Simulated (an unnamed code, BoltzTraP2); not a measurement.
# Band extrema and thermoelectric coefficients of NaCoO2, part 4 of 4

Aim: where do the bands of NaCoO2 have their extrema, how heavy are electrons and holes, and what Seebeck coefficient follows?

unnamed code; DFT PBEsol, scalar-relativistic, plane waves, PAW.

So far. Step 9 (Effective masses): The refined gap is 0.825 eV, 6 meV under the value on the ground-state mesh, which misses an extremum. Step 10 (Transport from the interpolated bands): The thermal density-of-states mass of electrons, 3.7 mₑ, agrees with 3.5 mₑ from the curvature and the valley count.

## Step 11: BoltzTraP2

A public code on the same bands checks the own sums.

This step: DFT PBEsol, scalar-relativistic, plane waves, PAW; rigid bands, constant relaxation time (BoltzTraP2 26.3.1).

On the command line:

```sh
btp2 -vv -n 2 interpolate -m 5 -e -0.2 -E 0.2 boltztrap.boltztrap
btp2 -vv -n 2 integrate interpolation.bt2 250:800:250
```

Numbers of over 12 decimals in the logs are rounded to 6 here.

The log of the run:

```text
[... loader messages cut ...]
INFO    │ successfully loaded a VASP calculation
INFO    │ Fermi energy: 0.420673
INFO    │ Number of independent second-order linear response tensors: 2
INFO    │ Nvalence (before BANDANA) = 38.0
INFO    │ BANDANA output
INFO    │ 12 0.183565 0.224289 True
INFO    │ 13 0.215544 0.308224 True
INFO    │ 14 0.239167 0.319878 True
INFO    │ 15 0.253987 0.321022 True
INFO    │ 16 0.360028 0.378158 True
INFO    │ 17 0.360028 0.393166 True
INFO    │ 18 0.391546 0.405404 True
INFO    │ 19 0.436117 0.480737 True
INFO    │ 20 0.457018 0.480737 True
INFO    │ 21 0.526250 0.677700 True
INFO    │ Nvalence (after BANDANA chops off low and high lying bands) = 14.0
INFO    │ there are 580 irreducible k points in the input
INFO    │ 2900 irreducible k points have been requested
INFO    │ 12 unique rotations
INFO    │ 34800 total k points in the sphere
INFO    │ 3046 irreducible k points have been generated
INFO    │ the interpolation took 0.993 s
INFO    │ about to save the results to <dir>
INFO    │ saving the results took 0.165 s
INFO    │ successfully loaded a BT2 calculation
INFO    │ Fermi energy: 0.420673
INFO    │ sucessfully loaded interpolation.bt2
INFO    │ rebuilding the bands took 1.34 s
INFO    │ computing the DOS took 1.05 s
INFO    │ smoothing the DOS took 0.00065 s
INFO    │ Temperatures: [250. 500. 750.]
INFO    │ Fermi level from DFT: 0.420673
INFO    │ Refined Fermi level: 0.420631
INFO    │ Intrinsic chemical potential for each T: [0.42063091 0.42063091 0.42063091]
INFO    │ Chemical potentials: [0.20576429 0.20615999 0.2065557  ... 0.65528268 0.65567838 0.65607408]
INFO    │ computing the FD moments took 0.396 s
INFO    │ trace output file: interpolation.trace
INFO    │ conductivity/seebeck output file: interpolation.condtens
INFO    │ Hall coefficient output file: interpolation.halltens
INFO    │ JSON output file: interpolation.btj
```

Elapsed: 7.8 s, on 2 threads of Intel Xeon Platinum 8488C (Sapphire Rapids), shared host; peak memory 0.84 GiB; 9.9 s of CPU time.

Resolved: 1.6 or more steps of the interpolation mesh to the thermal or Fermi wavevector, and some 400 points in the thermal shell; interpolated between the rows of .condtens and .halltens to the stated doping; y agrees with x. Transport, by row:

```tsv
T (K)	doping (cm^-3, + holes)	mu - E_VBM (eV)	S x (uV/K)	S z (uV/K)	sigma/tau x (1/(Ω m s))	sigma/tau z (1/(Ω m s))	kappa_e/tau x (W/(m K s))	kappa_e/tau z (W/(m K s))	R_H xyz, B along z (cm³/C)	resolved by the mesh
250	-1.00e21	0.9145	-90	-89.3	2.65e19	1.78e19	1.43e14	9.64e13	-0.0052	yes
250	-3.00e20	0.8578	-162.5	-160.6	8.48e18	5.78e18	4.20e13	2.87e13	-0.0175	no
250	-1.00e20	0.824	-246.2	-242.2	2.89e18	2.00e18	1.36e13	9.49e12	-0.0523	yes
250	-3.00e19	0.7944	-345.9	-340.7	8.76e17	6.11e17	4.01e12	2.83e12	-0.174	yes
250	-1.00e19	0.7696	-439.3	-433.7	2.93e17	2.05e17	1.33e12	9.41e11	-0.522	yes
250	-1.00e18	0.7196	-637.1	-631.4	2.93e16	2.06e16	1.32e11	9.37e10	-5.22	yes
250	1.00e18	0.1495	769.4	768.4	5.50e15	8.38e15	1.97e10	2.83e10	2.8	yes
250	1.00e19	0.0999	571.2	570.1	5.50e16	8.37e16	1.99e11	2.84e11	0.28	yes
250	3.00e19	0.076	476.6	475.4	1.65e17	2.51e17	6.00e11	8.52e11	0.0935	yes
250	1.00e20	0.0494	373	371.8	5.48e17	8.34e17	2.01e12	2.85e12	0.0283	yes
250	3.00e20	0.0237	278.9	277.6	1.63e18	2.48e18	6.14e12	8.65e12	0.00969	yes
250	1.00e21	-0.0094	177.4	175.2	5.29e18	8.07e18	2.17e13	3.00e13	0.00319	yes
500	-1.00e21	0.8935	-156.4	-153.5	2.44e19	1.63e19	2.30e14	1.48e14	-0.00507	yes
500	-3.00e20	0.8209	-246.4	-243.5	7.72e18	5.20e18	6.97e13	4.57e13	-0.0172	yes
500	-1.00e20	0.7671	-336.7	-333.5	2.62e18	1.77e18	2.32e13	1.53e13	-0.0519	yes
500	-3.00e19	0.7129	-438.8	-435.5	7.89e17	5.36e17	6.96e12	4.60e12	-0.173	yes
500	-1.00e19	0.6648	-533	-529.7	2.64e17	1.79e17	2.32e12	1.54e12	-0.519	yes
500	-1.00e18	0.5655	-729.1	-723.9	2.65e16	1.80e16	2.77e11	2.18e11	-5.16	yes
500	1.00e18	0.334	791.3	796.9	5.01e15	7.02e15	2.82e11	2.00e11	2.8	yes
500	1.00e19	0.2349	643.6	623	4.87e16	6.90e16	3.98e11	3.55e11	0.369	yes
500	3.00e19	0.1874	549.5	528.5	1.46e17	2.07e17	1.13e12	1.02e12	0.123	yes
500	1.00e20	0.135	446	424.8	4.85e17	6.87e17	3.76e12	3.40e12	0.0371	yes
500	3.00e20	0.086	351.8	330	1.45e18	2.04e18	1.13e13	1.02e13	0.0125	yes
500	1.00e21	0.0283	250.2	225.9	4.75e18	6.61e18	3.85e13	3.39e13	0.00389	yes
750	-1.00e21	0.8584	-202.7	-195.4	2.18e19	1.43e19	2.75e14	1.58e14	-0.00491	yes
750	-3.00e20	0.7655	-298.8	-292.3	6.84e18	4.53e18	8.45e13	4.98e13	-0.0168	yes
750	-1.00e20	0.6899	-390.9	-384.3	2.32e18	1.54e18	2.90e13	1.75e13	-0.0506	yes
750	-3.00e19	0.6111	-490.3	-481.8	7.06e17	4.70e17	1.08e13	7.67e12	-0.167	yes
750	-1.00e19	0.5445	-559.4	-536.3	2.58e17	1.73e17	9.22e12	8.83e12	-0.452	yes
750	-1.00e18	0.4755	-507	-395.2	9.86e16	7.18e16	1.71e13	1.76e13	-1.05	yes
750	1.00e18	0.4523	-399.5	-233.6	7.70e16	6.01e16	2.13e13	2.07e13	-1.18	yes
750	1.00e19	0.3832	217.2	358.9	6.68e16	7.03e16	2.43e13	1.77e13	-0.38	yes
750	3.00e19	0.3169	512.3	511.9	1.34e17	1.61e17	1.31e13	8.33e12	0.0714	yes
750	1.00e20	0.2393	484.5	449.4	4.21e17	5.16e17	8.03e12	4.93e12	0.0392	yes
750	3.00e20	0.1671	397.4	358.4	1.25e18	1.53e18	1.41e13	8.46e12	0.0137	yes
750	1.00e21	0.0849	295.9	254.6	4.10e18	4.91e18	4.30e13	2.53e13	0.00419	yes
```

## Step 12: Summary of results

* gap: 0.825 eV, indirect
* valence-band maximum: k = (0.34, 0.51, 0.51)
* conduction-band minimum: k = (0.16, 0.42, 0.42)
* electron masses (mₑ): 0.639, 1.28, 1.46
* electron valleys: 6
* hole masses (mₑ): 2.12, 4.48, 27.6
* hole valleys: 6
* Seebeck coefficient at 300 K, n-type 1e19 cm⁻³ (x, y, z): -464, -464, -462 µV/K
* Seebeck coefficient at 300 K, p-type 1e19 cm⁻³ (x, y, z): 589, 589, 587 µV/K

What this shows: NaCoO2 has an indirect gap of 0.82 eV at this level, from k = (0.34, 0.51, 0.51) to k = (0.16, 0.42, 0.42), with conductivity masses of 0.99 mₑ (from the curvature) for electrons and 4.1 mₑ for holes. The conduction valley is anisotropic: its heaviest mass is 2.3 times its lightest. At 1e20 cm⁻³ and 300 K the power factor over τ is larger for electrons, by a factor of 2.0; equal relaxation times are assumed, which favours heavy bands. At low doping and high temperature, carriers excited across this gap cut the Seebeck coefficient and raise the Lorenz number. Between 1e17 and 1e18 cm⁻³ the Seebeck coefficient of holes falls by 198 µV/K, the (k/e) ln 10 = 198 µV/K a decade of a non-degenerate gas. At 300 K and 1e18 cm⁻³ the holes give a Lorenz number of 1.40e-8 V²/K², against 1.86e-8 for one parabolic band: bands that are flat along one direction or narrow against kT pull it down (1.49e-8 in two dimensions). Holes this heavy tend to trap themselves as small polarons, for which band transport fails. Semilocal functionals usually give gaps that are too small, and light masses that are too light along with them. The run has no spin, although the cell holds d or f elements that can carry moments. A valley off the symmetry points is so flat that its masses mean little at room temperature. Heavy hole masses rest on level differences of a few meV, which the changing plane-wave count disturbs at this cutoff; they can be off by a quarter.

[Launcher and loader lines and one remark on files are left out of these logs.]

[Logs are printed without paths, hosts, clocks, repeated set-up lines and the standing remarks that a program may print on its own settings, such as how far it seeks lower states.]

[Hosts, paths, dates, database ids (printed as entryN), source tags and the programs' standing remarks are cut or masked in the printed files.]
